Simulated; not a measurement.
**The complex V_C-H in C (Fd-3m) at charge +1**

Wanted: the geometry of V_C-H at charge +1 in C (Fd-3m), and the states that it brings. We take a cell of 128 host atoms with 1 C taken out and 1 H put in.

Calculated with an electronic-structure code; plane-wave PAW DFT, PBEsol; relaxation and single points of a defect supercell at fixed charge in a uniform background.

### Step 1. The structure

The cell holds 128 atoms: 127 C and 1 H. Its edges and angles: a = 10.052 Å, b = 10.052 Å, c = 10.052 Å, α = 60.0°, β = 60.0°, γ = 60.0°. It derives from C (space group Fd-3m). Nearest the centre at fractional (0.500, 0.500, 0.500): H128 at 0.44 Å, C85 at 1.54 Å, C54 at 1.54 Å, C84 at 1.54 Å, C78 at 1.54 Å, C53 at 2.51 Å, C55 at 2.51 Å, C83 at 2.51 Å. The cell carries charge +1.

Known beforehand: the electronic dielectric constant, 5.87, and the static one, 5.87, from a response run on this crystal (DFPT, PBEsol) at that run's own cell.

The cell's shortest repeat is 10.1 Å.

### Step 2. Relaxing the atoms, PBEsol

Random displacements of about 0.05 Å break the site symmetry at the start, so that the relaxation can reach a distorted minimum if there is one. Forces are taken at one point at (¼, ¼, ¼). The cell holds 1 electron fewer than the neutral one, with a uniform background that keeps it neutral on the whole.

qp1.relax/input.yaml reads:

```yaml
crystal:
  lattice:
    - [0.0, 7.10752372, 7.10752372]
    - [7.10752372, 0.0, 7.10752372]
    - [7.10752372, 7.10752372, 0.0]
  atoms:
    - { symbol: C, position: [0.0, 0.0, 0.0] }
    - { symbol: C, position: [0.0625, 0.0625, 0.0625] }
[... 19 atom lines left out ...]
    - { symbol: C, position: [0.0625, 0.5625, 0.5625] }
[... 1 atom line left out ...]
    - { symbol: C, position: [0.0625, 0.5625, 0.8125] }
[... 21 atom lines left out ...]
    - { symbol: C, position: [0.3125, 0.3125, 0.5625] }
    - { symbol: C, position: [0.25, 0.25, 0.75] }
    - { symbol: C, position: [0.3125, 0.3125, 0.8125] }
[... 3 atom lines left out ...]
    - { symbol: C, position: [0.3125, 0.5625, 0.3125] }
    - { symbol: C, position: [0.25, 0.5, 0.5] }
    - { symbol: C, position: [0.3125, 0.5625, 0.5625] }
    - { symbol: C, position: [0.25, 0.5, 0.75] }
    - { symbol: C, position: [0.3125, 0.5625, 0.8125] }
[... 2 atom lines left out ...]
    - { symbol: C, position: [0.25, 0.75, 0.25] }
    - { symbol: C, position: [0.3125, 0.8125, 0.3125] }
    - { symbol: C, position: [0.25, 0.75, 0.5] }
    - { symbol: C, position: [0.3125, 0.8125, 0.5625] }
    - { symbol: C, position: [0.25, 0.75, 0.75] }
[... 6 atom lines left out ...]
    - { symbol: C, position: [0.5625, 0.0625, 0.5625] }
[... 1 atom line left out ...]
    - { symbol: C, position: [0.5625, 0.0625, 0.8125] }
[... 3 atom lines left out ...]
    - { symbol: C, position: [0.5625, 0.3125, 0.3125] }
    - { symbol: C, position: [0.5, 0.25, 0.5] }
    - { symbol: C, position: [0.5625, 0.3125, 0.5625] }
    - { symbol: C, position: [0.5, 0.25, 0.75] }
    - { symbol: C, position: [0.5625, 0.3125, 0.8125] }
[... 1 atom line left out ...]
    - { symbol: C, position: [0.5625, 0.5625, 0.0625] }
    - { symbol: C, position: [0.5, 0.5, 0.25] }
    - { symbol: C, position: [0.5625, 0.5625, 0.3125] }
    - { symbol: C, position: [0.5625, 0.5625, 0.5625] }
    - { symbol: C, position: [0.5, 0.5, 0.75] }
    - { symbol: C, position: [0.5625, 0.5625, 0.8125] }
[... 1 atom line left out ...]
    - { symbol: C, position: [0.5625, 0.8125, 0.0625] }
    - { symbol: C, position: [0.5, 0.75, 0.25] }
    - { symbol: C, position: [0.5625, 0.8125, 0.3125] }
    - { symbol: C, position: [0.5, 0.75, 0.5] }
    - { symbol: C, position: [0.5625, 0.8125, 0.5625] }
[... 7 atom lines left out ...]
    - { symbol: C, position: [0.8125, 0.0625, 0.5625] }
[... 4 atom lines left out ...]
    - { symbol: C, position: [0.75, 0.25, 0.25] }
    - { symbol: C, position: [0.8125, 0.3125, 0.3125] }
    - { symbol: C, position: [0.75, 0.25, 0.5] }
    - { symbol: C, position: [0.8125, 0.3125, 0.5625] }
    - { symbol: C, position: [0.75, 0.25, 0.75] }
[... 2 atom lines left out ...]
    - { symbol: C, position: [0.8125, 0.5625, 0.0625] }
    - { symbol: C, position: [0.75, 0.5, 0.25] }
    - { symbol: C, position: [0.8125, 0.5625, 0.3125] }
    - { symbol: C, position: [0.75, 0.5, 0.5] }
[... 5 atom lines left out ...]
    - { symbol: C, position: [0.75, 0.75, 0.25] }
[... 5 atom lines left out ...]
    - { symbol: H, position: [0.446296, 0.517901, 0.517901] }
  host:
    repeats: [4, 4, 4]
    atoms:
      - { symbol: C, position: [0.0, 0.0, 0.0] }
      - { symbol: C, position: [0.25, 0.25, 0.25] }
total_charge: 1
basis:
  ecutwfc: 420
  xc_grid: 2
hamiltonian:
  xc: pbesol
  pseudopotentials: { kind: paw, paw: { folder: soft_1 }, xc_functional: pbe }
kpoints:
  mp_grid: { grid: [1, 1, 1], shift: [0.25, 0.25, 0.25] }
scf:
  occupations: { method: fixed }
  max_iter: 80
output:
  forces: true
  charged_corrections:
    epsilon: 5.87
    static_epsilon: 5.87
    defect_position: [0.5, 0.5, 0.5]
relax:
  f_tol: 0.02
  max_steps: 80
  random_displacement: { amplitude: 0.05, seed: 9203 }
checkpoint:
  write: "../qp1.relax.run"
  compress: false
  write_wavefunctions: true
  write_every: 100000
```

Started as:

```console
> dft run input.yaml --threads 4 --pin off --max-ram 15073MiB --backend cpu --events-out ev --progress --plain --runs-dir out
```

Numbers of over 12 decimals in the logs are rounded to 6 here.

The log of the run:

```text
[... repeated set-up lines and file paths are left out, and long positions are rounded to six places ...]
Engine: dft, aarch64-unknown-linux-gnu
Pseudopotentials: kind: paw
Pseudopotential: C, paw, valence charge 4, recommended cutoff 420 eV (normal), soft_1/C.paw
Pseudopotential: H, paw, valence charge 1, recommended cutoff 420 eV (normal), soft_1/H.paw
Functional definition: PBEsol
  exchange = pbesol_x
  correlation = pbesol_c
Crystal: 128 atoms, lattice volume = 718.100 Å³
Basis set: ecut = 420 eV, 14163 PW (Γ), exchange–correlation on 144×144×144 points (8 copies of the dense FFT grid, shifted against one another)
Bands: 382, of which v1, the nominal top of the filled ones, is band 254 counted from 1 (253 counted from 0)
Symmetry: 1 space group operations
k-points: 1
Non-local potential: C, projectors of the file, l = 0: 2, l = 1: 2, l = 2: 1
Non-local potential: H, projectors of the file, l = 0: 2, l = 1: 1
PAW form: soft (Blöchl's): semilocal exchange-correlation on the pseudo side does not see the compensation charge
PAW frozen core: C, regenerated for the run's functional, and the local potential with it (the file was generated under x = pbe(κ = 0.804, μ = 0.219515), c = pbe(β = 0.066725))
PAW one-centre angular grid: C, 110 points (default); XC on 64 Gauss nodes
PAW one-centre angular grid: H, 110 points (default); XC on 64 Gauss nodes
Initial density: superposition of atomic densities (chi_scale 0.1, normalization cell, long waves kept (reshape's long-wave potential 0.04 eV rms))
Initial wavefunctions: pseudopotential atomic-orbital guess
Functional: x = pbesol(κ = 0.804, μ = 0.123457), c = pbesol(β = 0.046)
SCF iter   1: F=—  HF=-31376.995736 eV  |F-HF|=—  |Δ(HF+E_count)|=         —  Δρ=1.41e-1  dr2=1.02e2  ethr=3.10e-3  ⟨swp⟩=5.0  Hψ=1291  notcnv=0  defer=126
preconditioner: auto → Resta (q_TF=auto, 2.575 Å⁻¹)  ε∞=4.3  [insulator: Δε(μ)=1.048 eV  Ē_g=17.143 eV  n_scr=180 (ndim 8)  ℏωp=31.2 eV  f_vac=0.000  ε∞_Penn≈4.3]
SCF iter   2: F=—  HF=-31349.491437 eV  |F-HF|=—  |Δ(HF+E_count)|=    2.75e1  Δρ=7.55e-2  dr2=2.96e1  ethr=3.10e-3  ⟨swp⟩=3.0  Hψ=647  notcnv=0  defer=126
SCF iter   3: F=—  HF=-31338.614393 eV  |F-HF|=—  |Δ(HF+E_count)|=    1.09e1  Δρ=1.54e-2  dr2=3.04e0  ethr=3.10e-3  ⟨swp⟩=3.0  Hψ=521  notcnv=0  defer=126
SCF iter   4: F=—  HF=-31338.186890 eV  |F-HF|=—  |Δ(HF+E_count)|=   4.28e-1  Δρ=7.10e-3  dr2=4.32e-1  ethr=5.99e-4  ⟨swp⟩=3.0  Hψ=433  notcnv=0  defer=126
SCF iter   5: F=—  HF=-31338.337748 eV  |F-HF|=—  |Δ(HF+E_count)|=   1.51e-1  Δρ=1.02e-2  dr2=1.18e0  ethr=8.51e-5  ⟨swp⟩=3.0  Hψ=467  notcnv=0  defer=126  recentre
SCF iter   6: F=—  HF=-31338.212827 eV  |F-HF|=—  |Δ(HF+E_count)|=   1.25e-1  Δρ=2.09e-3  dr2=1.55e-2  ethr=8.51e-5  ⟨swp⟩=3.0  Hψ=347  notcnv=0  defer=126
SCF iter   7: F=—  HF=-31338.223097 eV  |F-HF|=—  |Δ(HF+E_count)|=   1.03e-2  Δρ=9.38e-4  dr2=3.72e-3  ethr=3.05e-6  ⟨swp⟩=2.0  Hψ=383  notcnv=0  defer=126
SCF iter   8: F=—  HF=-31338.224703 eV  |F-HF|=—  |Δ(HF+E_count)|=   1.61e-3  Δρ=3.37e-4  dr2=9.31e-4  ethr=7.32e-7  ⟨swp⟩=3.0  Hψ=638  notcnv=0  defer=126
SCF iter   9: F=—  HF=-31338.224779 eV  |F-HF|=—  |Δ(HF+E_count)|=   7.61e-5  Δρ=1.79e-4  dr2=3.27e-4  ethr=1.83e-7  ⟨swp⟩=2.0  Hψ=307  notcnv=0  defer=126
SCF iter  10: F=—  HF=-31338.224764 eV  |F-HF|=—  |Δ(HF+E_count)|=   1.56e-5  Δρ=4.31e-5  dr2=1.79e-5  ethr=6.43e-8  ⟨swp⟩=2.0  Hψ=266  notcnv=0  defer=126
SCF iter  11: F=-31338.224762 eV  HF=-31338.224763 eV  |F-HF|=8.27e-7  |Δ(HF+E_count)|=   9.28e-7  Δρ=8.82e-6  dr2=9.94e-7  ethr=1.97e-9  ⟨swp⟩=4.0  Hψ=853  notcnv=0
SCF 1 converged in 11 iterations: F = -31338.224762 eV  dr2 = 9.94e-7
  greatest PAW one-centre occupation: 0.661 electrons in one spin orbital (limit 2), on the C atom at site 53 (counted from 0), in its partial waves of l = 0
relax step   1: F+E_penalty+E_count = -31338.22476215 eV  Δ(F+E_penalty+E_count) = +0.000e0 eV  max|allowed force component| = 4.552e0 eV/Å  Δτ_max = 0.0000 Å  (11 SCF iters, dr2 threshold 1.00e-5 eV, accepted)
[... the SCF cycles and remarks between the steps are left out from here to the last step ...]
relax step   2: F+E_penalty+E_count = -31345.59676472 eV  Δ(F+E_penalty+E_count) = -7.372e0 eV  max|allowed force component| = 1.858e0 eV/Å  Δτ_max = 0.1545 Å  (6 SCF iters, dr2 threshold 1.00e-4 eV, accepted)
relax step   3: F+E_penalty+E_count = -31347.15071270 eV  Δ(F+E_penalty+E_count) = -1.554e0 eV  max|allowed force component| = 1.035e0 eV/Å  Δτ_max = 0.2000 Å  (6 SCF iters, dr2 threshold 1.00e-4 eV, accepted)
relax step   4: F+E_penalty+E_count = -31347.27027519 eV  Δ(F+E_penalty+E_count) = -1.196e-1 eV  max|allowed force component| = 3.664e-1 eV/Å  Δτ_max = 0.0942 Å  (5 SCF iters, dr2 threshold 1.00e-4 eV, accepted)
relax step   5: F+E_penalty+E_count = -31347.28225436 eV  Δ(F+E_penalty+E_count) = -1.198e-2 eV  max|allowed force component| = 3.945e-1 eV/Å  Δτ_max = 0.0975 Å  (5 SCF iters, dr2 threshold 1.68e-5 eV, accepted)
relax step   6: F+E_penalty+E_count = -31347.28967237 eV  Δ(F+E_penalty+E_count) = -7.418e-3 eV  max|allowed force component| = 6.960e-2 eV/Å  Δτ_max = 0.0262 Å  (5 SCF iters, dr2 threshold 1.95e-5 eV, accepted)
SCF iter   1: F=—  HF=-31347.291185 eV  |F-HF|=—  |Δ(HF+E_count)|=         —  Δρ=2.41e-4  dr2=3.11e-4  ethr=5.31e-7  ⟨swp⟩=4.0  Hψ=720  notcnv=0  defer=126
SCF iter   2: F=—  HF=-31347.291123 eV  |F-HF|=—  |Δ(HF+E_count)|=   6.28e-5  Δρ=1.16e-4  dr2=5.77e-5  ethr=6.12e-8  ⟨swp⟩=2.0  Hψ=438  notcnv=0  defer=124
SCF iter   3: F=—  HF=-31347.290417 eV  |F-HF|=—  |Δ(HF+E_count)|=   7.06e-4  Δρ=5.67e-5  dr2=3.43e-5  ethr=1.14e-8  ⟨swp⟩=2.0  Hψ=474  notcnv=0  defer=120
SCF iter   4: F=—  HF=-31347.290412 eV  |F-HF|=—  |Δ(HF+E_count)|=   4.62e-6  Δρ=1.36e-5  dr2=1.43e-6  ethr=6.75e-9  ⟨swp⟩=3.0  Hψ=539  notcnv=0  defer=120
SCF iter   5: F=—  HF=-31347.290412 eV  |F-HF|=—  |Δ(HF+E_count)|=   1.61e-7  Δρ=5.61e-6  dr2=3.13e-7  ethr=2.81e-10  ⟨swp⟩=2.0  Hψ=372  notcnv=0  defer=120
SCF iter   6: F=-31347.290412 eV  HF=-31347.290412 eV  |F-HF|=3.14e-9  |Δ(HF+E_count)|=   3.49e-8  Δρ=1.84e-6  dr2=1.79e-8  ethr=1.97e-11  ⟨swp⟩=4.0  Hψ=895  notcnv=0
SCF 7 converged in 6 iterations: F = -31347.290412 eV  dr2 = 1.79e-8
relax step   7: F+E_penalty+E_count = -31347.29041189 eV  Δ(F+E_penalty+E_count) = -7.395e-4 eV  max|allowed force component| = 6.650e-3 eV/Å  Δτ_max = 0.0020 Å  (6 SCF iters, accepted)
NSCF: frozen V_eff on 1 k-points
the band table was solved once a step of the walk had ended and its energy, with any forces and stress, was formed, with the checks that follow a solve (1882 applications of the Hamiltonian). They found nothing against the state; [...]
SCF converged after 6 iterations
Free energy (F): -31347.290412 eV
Harris-Foulkes:  -31347.290412 eV  (|F-HF|=3.14e-9)
Internal energy: -31347.290412 eV  (E = F + TS)
E sigma→0 (E₀):  -31347.290412 eV
Fermi energy:    13.472514 eV
--- Per-component energies (eV) ---
  E_band       = 2201.802373
  E_kinetic    = 11427.422297
  E_local      = -7150.478336  (includes V_loc(G=0)·N_el)
  E_nonlocal   = 2917.349891
  E_hartree    = 1730.926536
  E_xc         = -6022.861061
  E_vxc        = -7461.413455  (∫ρ·V_xc dr)
  E_paw        = -12202.746075  (= ΣΔE_a)
  E_vpaw       = -992.932312  (= ΣTr[D̂ρ^β])
  E_aug_tail   = 0.001439  (compensation charges beyond the density's cutoff)
  E_ewald      = -22049.584864
  E_core_change = 2.679762  (= ΣΔE_core)
  E_smearing   = -0.000000  (= −TS)
  E_closure    = 0.000000  (closes the sum)
  E_deformation_potential = 21.680979  (in the stress; not in F)
  Σ components = -31347.290412   (vs F -31347.290412, Δ=0.00e0)
--- Forces (eV/Å), atoms counted from 1 ---
  atom   1  C      0.00055156     0.00047908     0.00129485
  atom   2  C      0.00068686     0.00039481     0.00045546
  [... 50 atoms left out ...]
  atom  53  C     -0.00258339    -0.00058808    -0.00045483
  atom  54  C     -0.00161789     0.00499940     0.00413996
  atom  55  C      0.00074335     0.00458058    -0.00181038
  [... 5 atoms left out ...]
  atom  61  C     -0.00038763    -0.00231825     0.00665014
  [... 15 atoms left out ...]
  atom  77  C     -0.00065418     0.00316666     0.00091056
  atom  78  C     -0.00187466     0.00252782    -0.00272527
  atom  79  C      0.00069985    -0.00337492     0.00328537
  [... 4 atoms left out ...]
  atom  84  C      0.00097129     0.00235885     0.00084081
  atom  85  C     -0.00308259    -0.00311216    -0.00216940
  [... 42 atoms left out ...]
  atom 128  H     -0.00234788     0.00324796     0.00583277
  max |Σ_I F_I| component: 4.04e-5 eV/Å
--- Charged-cell corrections in eV (Makov–Payne, q = +1.000 e, ε = 5.870) ---
  F (periodic)     = -31347.290412  (uncorrected; the corrections below are reported, never added to it)
  E_corr1          = +0.395605  (monopole, q²α_M/2εL)
  F Makov-Payne    = -31346.894807  (F + E_corr1; no measured alignment; for a localised charge, not one spread in a band: unchecked)
  no potential alignment in this run, which stands beside a crystal: run the host's input off dft write-host-input, and read the two finished runs by dft place-levels (neither reads a slab, a wire or a sheet, whose cell leaves a vacuum)
--- Band table (eV) ---
  k-point 0: bands = ["-8.1452", "-7.2845", "-6.7583", "-6.7255", [... 374 left out ...] "24.2381", "24.3315", "24.3775", "24.4227"]
--- Relaxed structure (7 steps of the walk, 7 accepted, 0 SCFs on fresh bases) ---
  F+E_penalty+E_count = -31347.29041189 eV   max|allowed force component| = 6.650e-3 eV/Å
  atoms:
    - { symbol: C, position: [0.000344, -2.4303818053603008e-5, -0.000612] }
    - { symbol: C, position: [0.062811, 0.062539, 0.061950] }
    [... 50 atoms left out ...]
    - { symbol: C, position: [0.244960, 0.501389, 0.500799] }
    - { symbol: C, position: [0.296441, 0.567351, 0.566761] }
    - { symbol: C, position: [0.245735, 0.501169, 0.751225] }
    [... 5 atoms left out ...]
    - { symbol: C, position: [0.245732, 0.751812, 0.500584] }
    [... 15 atoms left out ...]
    - { symbol: C, position: [0.499772, 0.253522, 0.499081] }
    - { symbol: C, position: [0.572820, 0.293411, 0.567131] }
    - { symbol: C, position: [0.499823, 0.253520, 0.747428] }
    [... 4 atoms left out ...]
    - { symbol: C, position: [0.572821, 0.567739, 0.292773] }
    - { symbol: C, position: [0.573196, 0.566564, 0.565983] }
    [... 42 atoms left out ...]
    - { symbol: H, position: [0.425772, 0.523124, 0.522588] }
```

Run time: 80 s. Hardware: 4 threads of Arm Neoverse V2, shared host; peak memory 1.8 GiB; 4.9 min of CPU time.

The steps of the relaxation:

```
step  energy less that of the first step (eV)  largest force component (eV/Å)
   1                                   0.0000                          4.5523
   2                                  -7.3720                          1.8582
   3                                  -8.9260                          1.0354
   4                                  -9.0455                          0.3664
   5                                  -9.0575                          0.3945
   6                                  -9.0649                          0.0696
   7                                  -9.0656                          0.0066
```

The atoms that moved most (Å, from the sites as typed, ahead of the random displacement, the mean shift of all atoms taken out):

```
atom      dx      dy      dz  length
H128   0.074  -0.110  -0.110   0.172
 C84  -0.100  -0.064   0.109   0.161
 C78  -0.099   0.109  -0.064   0.161
 C85   0.057   0.103   0.103   0.157
 C54   0.068  -0.081  -0.081   0.133
 C53   0.019  -0.027  -0.027   0.043
 C61   0.020  -0.024  -0.019   0.036
 C55   0.020  -0.019  -0.024   0.036
```

The largest force component ends at 0.0067 eV/Å, within the tolerance of 0.02 eV/Å. The energy fell by 9.07 eV, counted from the randomly displaced start.

Neighbours of the ideal centre at the end:

```
atom  distance (Å)
H128         0.610
 C54         1.671
 C85         1.689
 C78         1.696
 C84         1.701
 C86         2.479
 C79         2.482
 C92         2.482
 C77         2.483
 C83         2.486
 C90         2.488
C108         2.512
C114         2.515
C116         2.516
 C55         2.541
```

Neighbours of the added atoms: H128: C54 1.06, C78 1.98, C84 1.98 Å.

(Part 1 of 2 ends here.)

[Logs are printed without paths, hosts, clocks, repeated set-up lines and the standing remarks that a program may print on its own settings, such as how far it seeks lower states.]

[Hosts, paths, dates, database ids (printed as entryN), source tags and the programs' standing remarks are cut or masked in the printed files.]

[A defect's name tells the site on which it was built; relaxed atoms can leave that site.]

[For some hosts the program warned that the k-mesh of the response run may be too coarse for force constants and the static dielectric constant; such warnings are not shown here.]
